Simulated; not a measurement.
## Charge state +1 of N_i (6-fold void) in AlN (F-43m)

How does the lattice of AlN (F-43m) respond to N_i (6-fold void) at charge +1, and which states lie at the filling edge? The model is a cell of 54 host atoms with 1 N put in.

Main program and level: unnamed code; plane-wave PAW DFT, r2SCAN; relaxation and single points of a defect supercell at fixed charge in a uniform background.

### Step 1. Starting point

The cell holds 55 atoms: 27 Al and 28 N. Cell: a = 9.270 Å, b = 9.270 Å, c = 9.270 Å, α = 60.0°, β = 60.0°, γ = 60.0°. It derives from AlN (space group F-43m). Nearest the centre at fractional (0.875, 0.208, 0.208): N55 at 0.00 Å, N2 at 1.81 Å, N40 at 1.81 Å, N44 at 1.81 Å, Al7 at 1.81 Å, Al3 at 1.81 Å, Al45 at 1.81 Å, Al1 at 2.84 Å. The cell carries charge +1.

As a file:

```xyz
55
Lattice="0.0000 6.5546 6.5546 6.5546 0.0000 6.5546 6.5546 6.5546 0.0000" Properties=species:S:1:pos:R:3 pbc="T T T"
Al    0.0000    0.0000    0.0000
N     1.0924    1.0924    1.0924
Al    2.1849    2.1849    0.0000
N     3.2773    3.2773    1.0924
Al    4.3698    4.3698    0.0000
N     5.4622    5.4622    1.0924
Al    2.1849    0.0000    2.1849
N     3.2773    1.0924    3.2773
Al    4.3698    2.1849    2.1849
N     5.4622    3.2773    3.2773
Al    6.5546    4.3698    2.1849
N     7.6471    5.4622    3.2773
Al    4.3698    0.0000    4.3698
N     5.4622    1.0924    5.4622
Al    6.5546    2.1849    4.3698
N     7.6471    3.2773    5.4622
Al    8.7395    4.3698    4.3698
N     9.8320    5.4622    5.4622
Al    0.0000    2.1849    2.1849
N     1.0924    3.2773    3.2773
Al    2.1849    4.3698    2.1849
N     3.2773    5.4622    3.2773
Al    4.3698    6.5546    2.1849
N     5.4622    7.6471    3.2773
Al    2.1849    2.1849    4.3698
N     3.2773    3.2773    5.4622
Al    4.3698    4.3698    4.3698
N     5.4622    5.4622    5.4622
Al    6.5546    6.5546    4.3698
N     7.6471    7.6471    5.4622
Al    4.3698    2.1849    6.5546
N     5.4622    3.2773    7.6471
Al    6.5546    4.3698    6.5546
N     7.6471    5.4622    7.6471
Al    8.7395    6.5546    6.5546
N     9.8320    7.6471    7.6471
Al    0.0000    4.3698    4.3698
N     1.0924    5.4622    5.4622
Al    2.1849    6.5546    4.3698
N     3.2773    7.6471    5.4622
Al    4.3698    8.7395    4.3698
N     5.4622    9.8320    5.4622
Al    2.1849    4.3698    6.5546
N     3.2773    5.4622    7.6471
Al    4.3698    6.5546    6.5546
N     5.4622    7.6471    7.6471
Al    6.5546    8.7395    6.5546
N     7.6471    9.8320    7.6471
Al    4.3698    4.3698    8.7395
N     5.4622    5.4622    9.8320
Al    6.5546    6.5546    8.7395
N     7.6471    7.6471    9.8320
Al    8.7395    8.7395    8.7395
N     9.8320    9.8320    9.8320
N     2.7311    7.1009    7.1009
```

Screening for the image-charge correction: ε∞ = 4.64, ε0 = 8.52, computed on the host (DFPT, PBEsol, on the r2SCAN cell), and a cell off the functional's own equilibrium shifts the ionic part.

The cell's shortest repeat is 9.3 Å.

Spin is on, and the cell's moment is fixed at 2 μB.

### Step 2. Relaxing the atoms, r2SCAN

Each atom starts 0.05 Å or so off its site in a random direction: a symmetric start keeps its symmetry, and would miss off-centre moves and Jahn–Teller distortions. Forces are taken at one point at (¼, ¼, ¼). The cell holds 1 electron fewer than the neutral one, with a uniform background that keeps it neutral on the whole. The moment is locked at 2 μB to get this spin state; other moments, where tried, are runs of their own.

qp1_M2.relax/input.yaml

```yaml
crystal:
  lattice:
    - [0.0, 6.55463774, 6.55463774]
    - [6.55463774, 0.0, 6.55463774]
    - [6.55463774, 6.55463774, 0.0]
  atoms:
    - { symbol: Al, position: [0.0, 0.0, 0.0] }
    - { symbol: "N", position: [0.08333333, 0.08333333, 0.08333333] }
    - { symbol: Al, position: [0.0, 0.0, 0.33333333] }
    - { symbol: "N", position: [0.08333333, 0.08333333, 0.41666667] }
    - { symbol: Al, position: [0.0, 0.0, 0.66666667] }
    - { symbol: "N", position: [0.08333333, 0.08333333, 0.75] }
    - { symbol: Al, position: [0.0, 0.33333333, 0.0] }
    - { symbol: "N", position: [0.08333333, 0.41666667, 0.08333333] }
    - { symbol: Al, position: [0.0, 0.33333333, 0.33333333] }
    - { symbol: "N", position: [0.08333333, 0.41666667, 0.41666667] }
    - { symbol: Al, position: [0.0, 0.33333333, 0.66666667] }
    - { symbol: "N", position: [0.08333333, 0.41666667, 0.75] }
    - { symbol: Al, position: [0.0, 0.66666667, 0.0] }
    - { symbol: "N", position: [0.08333333, 0.75, 0.08333333] }
    - { symbol: Al, position: [0.0, 0.66666667, 0.33333333] }
    - { symbol: "N", position: [0.08333333, 0.75, 0.41666667] }
    - { symbol: Al, position: [0.0, 0.66666667, 0.66666667] }
    - { symbol: "N", position: [0.08333333, 0.75, 0.75] }
    - { symbol: Al, position: [0.33333333, 0.0, 0.0] }
    - { symbol: "N", position: [0.41666667, 0.08333333, 0.08333333] }
    - { symbol: Al, position: [0.33333333, 0.0, 0.33333333] }
    - { symbol: "N", position: [0.41666667, 0.08333333, 0.41666667] }
    - { symbol: Al, position: [0.33333333, 0.0, 0.66666667] }
    - { symbol: "N", position: [0.41666667, 0.08333333, 0.75] }
    - { symbol: Al, position: [0.33333333, 0.33333333, 0.0] }
    - { symbol: "N", position: [0.41666667, 0.41666667, 0.08333333] }
    - { symbol: Al, position: [0.33333333, 0.33333333, 0.33333333] }
    - { symbol: "N", position: [0.41666667, 0.41666667, 0.41666667] }
    - { symbol: Al, position: [0.33333333, 0.33333333, 0.66666667] }
    - { symbol: "N", position: [0.41666667, 0.41666667, 0.75] }
    - { symbol: Al, position: [0.33333333, 0.66666667, 0.0] }
    - { symbol: "N", position: [0.41666667, 0.75, 0.08333333] }
    - { symbol: Al, position: [0.33333333, 0.66666667, 0.33333333] }
    - { symbol: "N", position: [0.41666667, 0.75, 0.41666667] }
    - { symbol: Al, position: [0.33333333, 0.66666667, 0.66666667] }
    - { symbol: "N", position: [0.41666667, 0.75, 0.75] }
    - { symbol: Al, position: [0.66666667, 0.0, 0.0] }
    - { symbol: "N", position: [0.75, 0.08333333, 0.08333333] }
    - { symbol: Al, position: [0.66666667, 0.0, 0.33333333] }
    - { symbol: "N", position: [0.75, 0.08333333, 0.41666667] }
    - { symbol: Al, position: [0.66666667, 0.0, 0.66666667] }
    - { symbol: "N", position: [0.75, 0.08333333, 0.75] }
    - { symbol: Al, position: [0.66666667, 0.33333333, 0.0] }
    - { symbol: "N", position: [0.75, 0.41666667, 0.08333333] }
    - { symbol: Al, position: [0.66666667, 0.33333333, 0.33333333] }
    - { symbol: "N", position: [0.75, 0.41666667, 0.41666667] }
    - { symbol: Al, position: [0.66666667, 0.33333333, 0.66666667] }
    - { symbol: "N", position: [0.75, 0.41666667, 0.75] }
    - { symbol: Al, position: [0.66666667, 0.66666667, 0.0] }
    - { symbol: "N", position: [0.75, 0.75, 0.08333333] }
    - { symbol: Al, position: [0.66666667, 0.66666667, 0.33333333] }
    - { symbol: "N", position: [0.75, 0.75, 0.41666667] }
    - { symbol: Al, position: [0.66666667, 0.66666667, 0.66666667] }
    - { symbol: "N", position: [0.75, 0.75, 0.75] }
    - { symbol: "N", position: [0.875, 0.208333, 0.208333] }
  host:
    repeats: [3, 3, 3]
    atoms:
      - { symbol: Al, position: [0.0, 0.0, 0.0] }
      - { symbol: "N", position: [0.25, 0.25, 0.25] }
total_charge: 1
basis:
  ecutwfc: 500
  xc_grid: 2
hamiltonian:
  xc: r2scan
kpoints:
  mp_grid: { grid: [1, 1, 1], shift: [0.25, 0.25, 0.25] }
magnetization:
  spin_polarized: true
  initial_magnetization: 2
  spin_locking: { lock_magnetization: hard }
scf:
  occupations: { method: fixed }
  max_iter: 100
output:
  forces: true
  charged_corrections:
    epsilon: 4.64
    static_epsilon: 8.52
    defect_position: [0.875, 0.208333, 0.208333]
relax:
  f_tol: 0.02
  max_steps: 80
  random_displacement: { amplitude: 0.05, seed: 8682 }
checkpoint:
  write: "../qp1_M2.relax.run"
  compress: false
  write_wavefunctions: true
  write_every: 100000
```

The run is started by

```
$ dft run input.yaml --threads 4 --pin off --max-ram 7536MiB --backend cpu --events-out ev --progress --plain --runs-dir out
```

Numbers of over 12 decimals in the logs are rounded to 6 here.

The program printed:

```text
[... repeated set-up lines and file paths are left out, and long positions are rounded to six places ...]
Warning: This run holds its total moment fixed (magnetization.spin_locking.lock_magnetization: hard) and mixes its density by anderson or broyden (scf.mixing.algorithm, typed or taken by auto). [...]
Engine: dft, aarch64-unknown-linux-gnu
Pseudopotentials: kind: paw
Pseudopotential: Al, paw, valence charge 3, recommended cutoff 500 eV (meta_gga), Al.paw
Pseudopotential: N, paw, valence charge 5, recommended cutoff 500 eV (meta_gga), N.paw
Functional definition: r2SCAN
  parameter k0 = 0.174
  parameter k1 = 0.065
  parameter a1 = 4.9479
  exchange = r2scan_x(k0 = k0, k1 = k1, a1 = a1)
  correlation = r2scan_c
Crystal: 55 atoms, lattice volume = 563.217 Å³
Basis set: ecut = 500 eV, 14331 PW (Γ), exchange–correlation on 144×144×144 points (8 copies of the dense FFT grid, shifted against one another)
Bands: 166, of which v1, the nominal top of the filled ones, is band 110 counted from 1 (109 counted from 0)
Symmetry: 1 space group operations
k-points: 1
Non-local potential: Al, projectors of the file, l = 0: 2, l = 1: 2, l = 2: 1
Non-local potential: N, projectors of the file, l = 0: 2, l = 1: 2, l = 2: 1
PAW form: soft (Blöchl's): semilocal exchange-correlation on the pseudo side does not see the compensation charge
PAW frozen core: Al, regenerated for the run's functional (the file was generated under x = pbe(κ = 0.804, μ = 0.219515), c = pbe(β = 0.066725))
PAW frozen core: N, regenerated for the run's functional (the file was generated under x = pbe(κ = 0.804, μ = 0.219515), c = pbe(β = 0.066725))
PAW one-centre angular grid: Al, 302 points (default); XC on 160 Gauss nodes
PAW one-centre angular grid: N, 302 points (default); XC on 160 Gauss nodes
Initial density: superposition of atomic densities (chi_scale 0.1, normalization cell, long waves kept (reshape's long-wave potential 0.18 eV rms))
Starting moments: Σ|m| = 2 μB on 55 of 55 sites
Initial wavefunctions: pseudopotential atomic-orbital guess
Functional: x = r2scan, c = r2scan; τ floored in thin density (d = 2e-4 eV/Å³)
SCF iter   1: F=—  HF=-25478.110055 eV  |F-HF|=—  |Δ(HF+E_count)|=         —  Δρ=7.28e-2 (↑7.13e-2 ↓7.28e-2)  dr2=1.39e2  dr2_τ=4.15e0  dr2_m=1.06e0  M=2.000 μB ∫|m|=2.016 μB  β_m=1.20  ethr=3.10e-3  ⟨swp⟩=5.0  Hψ=1062  notcnv=0  defer=106
preconditioner: auto → Resta (q_TF=auto, 2.333 Å⁻¹)  ε∞=3.3  [insulator: Δε(μ)=0.579 eV  Ē_g=15.382 eV  n_scr=112 (ndim 8)  ℏωp=23.2 eV  f_vac=0.000  ε∞_Penn≈3.3]
spin=Collinear: Resta preconditioning applied to the charge; magnetization (m = ρ↑ − ρ↓) channel mixes plain (no charge-response kernel on spin).
SCF iter   2: F=—  HF=-25451.224548 eV  |F-HF|=—  |Δ(HF+E_count)|=    2.69e1  Δρ=3.67e-2 (↑3.67e-2 ↓3.63e-2)  dr2=3.77e1  dr2_τ=3.53e-1  dr2_m=1.30e-2  M=2.000 μB ∫|m|=2.127 μB  β_m=1.20  ethr=3.10e-3  ⟨swp⟩=3.0  Hψ=584  notcnv=0  defer=107  κ⁻¹=1.0e0(r=1)
SCF iter   3: F=—  HF=-25446.657122 eV  |F-HF|=—  |Δ(HF+E_count)|=    4.57e0  Δρ=1.85e-2 (↑1.83e-2 ↓1.85e-2)  dr2=4.92e0  dr2_τ=5.21e-2  dr2_m=9.55e-3  M=2.000 μB ∫|m|=2.169 μB  β_m=1.20  ethr=3.10e-3  ⟨swp⟩=2.5  Hψ=575  notcnv=0  defer=107  κ⁻¹=6.7e-2(r=2)
SCF iter   4: F=—  HF=-25447.224161 eV  |F-HF|=—  |Δ(HF+E_count)|=   5.67e-1  Δρ=1.23e-2 (↑1.23e-2 ↓1.22e-2)  dr2=1.73e0  dr2_τ=2.61e-2  dr2_m=1.84e-3  M=2.000 μB ∫|m|=2.167 μB  β_m=1.20  ethr=2.24e-3  ⟨swp⟩=2.0  Hψ=464  notcnv=0  defer=107  κ⁻¹=7.2e-3(r=3)
SCF iter   5: F=—  HF=-25447.406110 eV  |F-HF|=—  |Δ(HF+E_count)|=   1.82e-1  Δρ=2.90e-3 (↑2.37e-3 ↓2.90e-3)  dr2=1.02e-1  dr2_τ=1.86e-3  dr2_m=3.08e-3  M=2.000 μB ∫|m|=2.145 μB  β_m=1.20  ethr=7.88e-4  ⟨swp⟩=2.0  Hψ=431  notcnv=0  defer=106  κ⁻¹=5.6e-4(r=4)
SCF iter   6: F=—  HF=-25447.413527 eV  |F-HF|=—  |Δ(HF+E_count)|=   7.42e-3  Δρ=1.11e-3 (↑1.11e-3 ↓9.59e-4)  dr2=1.32e-2  dr2_τ=4.04e-4  dr2_m=7.32e-4  M=2.000 μB ∫|m|=2.150 μB  β_m=1.20  ethr=4.62e-5  ⟨swp⟩=3.0  Hψ=458  notcnv=0  defer=108  κ⁻¹=3.8e-4(r=5)
SCF iter   7: F=—  HF=-25447.418785 eV  |F-HF|=—  |Δ(HF+E_count)|=   5.26e-3  Δρ=6.58e-4 (↑6.36e-4 ↓6.58e-4)  dr2=5.13e-3  dr2_τ=9.89e-5  dr2_m=8.29e-5  M=2.000 μB ∫|m|=2.149 μB  β_m=1.20  ethr=6.02e-6  ⟨swp⟩=2.5  Hψ=515  notcnv=0  defer=108  κ⁻¹=3.3e-5(r=6)
SCF iter   8: F=—  HF=-25447.419258 eV  |F-HF|=—  |Δ(HF+E_count)|=   4.73e-4  Δρ=3.85e-4 (↑3.77e-4 ↓3.85e-4)  dr2=1.64e-3  dr2_τ=3.49e-5  dr2_m=1.79e-5  M=2.000 μB ∫|m|=2.149 μB  β_m=1.20  ethr=2.33e-6  ⟨swp⟩=2.0  Hψ=506  notcnv=0  defer=108  κ⁻¹=1.1e-5(r=7)
SCF iter   9: F=—  HF=-25447.419808 eV  |F-HF|=—  |Δ(HF+E_count)|=   5.50e-4  Δρ=1.16e-4 (↑1.03e-4 ↓1.16e-4)  dr2=1.92e-4  dr2_τ=2.21e-6  dr2_m=3.82e-6  M=2.000 μB ∫|m|=2.149 μB  β_m=1.20  ethr=7.46e-7  ⟨swp⟩=2.0  Hψ=456  notcnv=0  defer=108  κ⁻¹=8.9e-7(r=8)
SCF iter  10: F=—  HF=-25447.419866 eV  |F-HF|=—  |Δ(HF+E_count)|=   5.85e-5  Δρ=4.48e-5 (↑4.38e-5 ↓4.48e-5)  dr2=3.15e-5  dr2_τ=5.41e-7  dr2_m=5.36e-7  M=2.000 μB ∫|m|=2.148 μB  β_m=1.20  ethr=8.73e-8  ⟨swp⟩=2.0  Hψ=414  notcnv=0  defer=108  κ⁻¹=1.2e-6(r=8)
[...]
relax step   8: F+E_penalty+E_count = -25453.96617142 eV  Δ(F+E_penalty+E_count) = -4.148e-1 eV  max|allowed force component| = 1.339e0 eV/Å  Δτ_max = 0.2000 Å  (8 SCF iters, dr2 threshold 1.00e-4 eV, accepted)
relax step   9: F+E_penalty+E_count = -25454.09355447 eV  Δ(F+E_penalty+E_count) = -1.274e-1 eV  max|allowed force component| = 1.642e-1 eV/Å  Δτ_max = 0.1726 Å  (8 SCF iters, dr2 threshold 1.00e-4 eV, accepted)
relax step  10: F+E_penalty+E_count = -25454.09576620 eV  Δ(F+E_penalty+E_count) = -2.212e-3 eV  max|allowed force component| = 7.602e-2 eV/Å  Δτ_max = 0.0180 Å  (8 SCF iters, dr2 threshold 1.69e-6 eV, accepted)
[...]
relax step  11: F+E_penalty+E_count = -25454.09791122 eV  Δ(F+E_penalty+E_count) = -2.145e-3 eV  max|allowed force component| = 1.572e-2 eV/Å  Δτ_max = 0.0072 Å  (8 SCF iters, accepted)
NSCF: frozen V_eff on 1 k-points
the band table was solved once a step of the walk had ended and its energy, with any forces and stress, was formed, with the checks that follow a solve (1954 applications of the Hamiltonian). They found nothing against the state; [...]
iter 1 solved again at ethr=8.41e-12 eV; its pass at ethr=3.10e-3 eV (dr2=1.85e-8 eV) is discarded
SCF iter   1: F=—  HF=-25454.097911 eV  |F-HF|=—  |Δ(HF+E_count)|=         —  Δρ=1.22e-6 (↑1.22e-6 ↓1.21e-6)  dr2=1.84e-8  dr2_τ=3.44e-10  dr2_m=3.35e-10  M=2.000 μB ∫|m|=2.133 μB  β_m=1.20  ethr=8.41e-12  ⟨swp⟩=1.0  Hψ=922  notcnv=0
SCF iter   2: F=-25454.097911 eV  HF=-25454.097911 eV  |F-HF|=7.47e-9  |Δ(HF+E_count)|=   7.15e-9  Δρ=8.81e-7 (↑8.81e-7 ↓8.78e-7)  dr2=9.98e-9  dr2_τ=1.34e-10  dr2_m=1.32e-11  M=2.000 μB ∫|m|=2.133 μB  ethr=8.38e-12  ⟨swp⟩=3.0  Hψ=562  notcnv=0
SCF 12 converged in 2 iterations: F = -25454.097911 eV  dr2 = 9.98e-9
NSCF: frozen V_eff on 1 k-points
the band table was solved once a step of the walk had ended and its energy, with any forces and stress, was formed, with the checks that follow a solve (1304 applications of the Hamiltonian). They found nothing against the state; [...]
SCF converged after 2 iterations
Stability not checked: this state was not tested for a lower state beside it, because the mixer in use, unlike msr1, does not test its closes by its own steps (another_mixer; see scf.mixing.algorithm and scf.lower_state_search)
Magnetization: 2.0000 μB (111.0000 up, 109.0000 down)
Absolute magnetization: 2.1359 μB (∫|ρ↑−ρ↓|, with the PAW one-centre terms)
Spin contamination: 0.0110 ħ² per cell (⟨S²⟩ above its minimum at these occupations)
Per-site moments (μB) at R_I (Å): [(0.00862894, 0.759077), (0.392294, 0.524601), (0.00968191, 0.758189), [... 52 left out ...]
Free energy (F): -25454.097911 eV
Harris-Foulkes:  -25454.097911 eV  (|F-HF|=7.47e-9)
Internal energy: -25454.097911 eV  (E = F + TS)
E sigma→0 (E₀):  -25454.097911 eV
Fermi energy:    7.470669 (↑ 7.470669, ↓ 6.830926) eV
--- Per-component energies (eV) ---
  E_band       = 319.450202
  E_kinetic    = 4478.619897
  E_local      = -6330.950630  (includes V_loc(G=0)·N_el)
  E_nonlocal   = 1514.415193
  E_hartree    = 2216.041033
  E_xc         = -2722.988632
  E_vxc        = -3293.407542  (∫ρ·V_xc dr)
  E_paw        = -16398.600977  (= ΣΔE_a)
  E_vpaw       = -658.439830  (= ΣTr[D̂ρ^β])
  E_aug_tail   = 0.000470  (compensation charges beyond the density's cutoff)
  E_vtau       = 177.131151  (kinetic-family band-sum trace: ∫τ·v_τ [+ j·A + Jᵃ·Aᵃ] dr)
  E_ewald      = -8208.183540
  E_core_change = -2.450726  (= ΣΔE_core)
  E_smearing   = -0.000000  (= −TS)
  E_closure    = 0.000000  (closes the sum)
  E_deformation_potential = 17.392741  (in the stress; not in F)
  Σ components = -25454.097911   (vs F -25454.097911, Δ=0.00e0)
--- Forces (eV/Å), atoms counted from 1 ---
  atom   1  Al    -0.00086863     0.00592748     0.00101975
  atom   2  N     -0.01043711    -0.00478938    -0.00166574
  atom   3  Al     0.00047900     0.00157634    -0.00275493
  [... 3 atoms left out ...]
  atom   7  Al     0.00529482    -0.00678475     0.00447643
  [... 30 atoms left out ...]
  atom  38  N      0.00708105    -0.00200209    -0.00341003
  atom  39  Al     0.00220601     0.00294706    -0.00399433
  atom  40  N      0.00157148    -0.00011354     0.00343509
  [... 3 atoms left out ...]
  atom  44  N     -0.00319800     0.00662460    -0.00071479
  atom  45  Al    -0.00506579     0.00784778     0.00298455
  [... 9 atoms left out ...]
  atom  55  N      0.01718267     0.00823246     0.00326338
  max |Σ_I F_I| component: 7.93e-2 eV/Å
--- Charged-cell corrections in eV (Makov–Payne, q = +1.000 e, ε = 8.520) ---
  F (periodic)     = -25454.097911  (uncorrected; the corrections below are reported, never added to it)
  E_corr1          = +0.295549  (monopole, q²α_M/2εL)
  F Makov-Payne    = -25453.802362  (F + E_corr1; no measured alignment; for a localised charge, not one spread in a band: unchecked)
  no potential alignment in this run, which stands beside a crystal: run the host's input off dft write-host-input, and read the two finished runs by dft place-levels (neither reads a slab, a wire or a sheet, whose cell leaves a vacuum)
--- Band table (eV) ---
  k-point 0 ↑: bands = ["-14.6701", "-8.7283", "-8.0438", "-7.7158", [... 158 left out ...] "18.5849", "18.8839", "18.9858", "19.0701"]
  k-point 0 ↓: bands = ["-13.5619", "-8.7135", "-8.0201", "-7.6763", [... 158 left out ...] "18.6392", "18.9194", "19.0133", "19.1080"]
--- Relaxed structure (11 steps of the walk, 11 accepted, 0 SCFs on fresh bases) ---
  F+E_penalty+E_count = -25454.09791122 eV   max|allowed force component| = 1.572e-2 eV/Å
  atoms:
    - { symbol: Al, position: [-0.008858, -0.013871, -0.013345] }
    - { symbol: N, position: [0.129421, 0.036346, 0.037075] }
    - { symbol: Al, position: [-0.020502, -0.002843, 0.371806] }
    [... 3 atoms left out ...]
    - { symbol: Al, position: [-0.020469, 0.371368, -0.002451] }
    [... 30 atoms left out ...]
    - { symbol: N, position: [0.749168, 0.084570, 0.085016] }
    - { symbol: Al, position: [0.662482, 0.001309, 0.336456] }
    - { symbol: N, position: [0.738436, 0.087009, 0.424852] }
    [... 3 atoms left out ...]
    - { symbol: N, position: [0.738449, 0.424438, 0.087421] }
    - { symbol: Al, position: [0.658633, 0.337360, 0.337729] }
    [... 9 atoms left out ...]
    - { symbol: N, position: [1.027279, 0.133473, 0.133832] }
```

Elapsed: 3.4 min, on 4 threads of Arm Neoverse V1, shared host; peak memory 1.8 GiB; 13 min of CPU time.

Relaxation path:

```csv
step,energy less that of the first step (eV),largest force component (eV/Å)
1,0.0000,5.2087
2,-2.3860,3.0645
3,-3.9121,2.7789
4,-4.6094,1.4998
5,-5.4278,2.7031
6,-5.7638,5.2968
7,-6.1315,2.1538
8,-6.5463,1.3388
9,-6.6737,0.1642
10,-6.6759,0.0760
11,-6.6780,0.0157
```

The atoms that moved most (Å, from the sites as typed, ahead of the random displacement, the mean shift of all atoms taken out):

| atom | dx | dy | dz | length |
| --- | --- | --- | --- | --- |
| N55 | -0.978 | 0.511 | 0.512 | 1.216 |
| N2 | -0.610 | 0.000 | -0.001 | 0.610 |
| Al7 | 0.234 | -0.149 | 0.120 | 0.302 |
| Al3 | 0.235 | 0.119 | -0.149 | 0.302 |
| Al1 | -0.177 | -0.144 | -0.145 | 0.270 |
| Al19 | -0.182 | 0.129 | 0.129 | 0.257 |
| N44 | 0.079 | -0.047 | -0.020 | 0.094 |
| N40 | 0.079 | -0.021 | -0.047 | 0.094 |

The largest force component ends at 0.0157 eV/Å, within the tolerance of 0.02 eV/Å. The energy fell by 6.68 eV, counted from the randomly displaced start.

Neighbours of N55 at the end:

```csv
atom,distance (Å)
N2,1.272
Al7,1.858
Al3,1.859
Al1,2.572
Al19,2.626
N44,2.720
N40,2.720
N8,2.754
N4,2.754
```

Among the atoms that came to bonding distance: N2–N55 1.27 Å (from 1.81).

[end of part 1 of 2]

[Logs are printed without paths, hosts, clocks, repeated set-up lines and the standing remarks that a program may print on its own settings, such as how far it seeks lower states.]

[Hosts, paths, dates, database ids (printed as entryN), source tags and the programs' standing remarks are cut or masked in the printed files.]

[A defect's name tells the site on which it was built; relaxed atoms can leave that site.]

[For some hosts the program warned that the k-mesh of the response run may be too coarse for force constants and the static dielectric constant; such warnings are not shown here.]
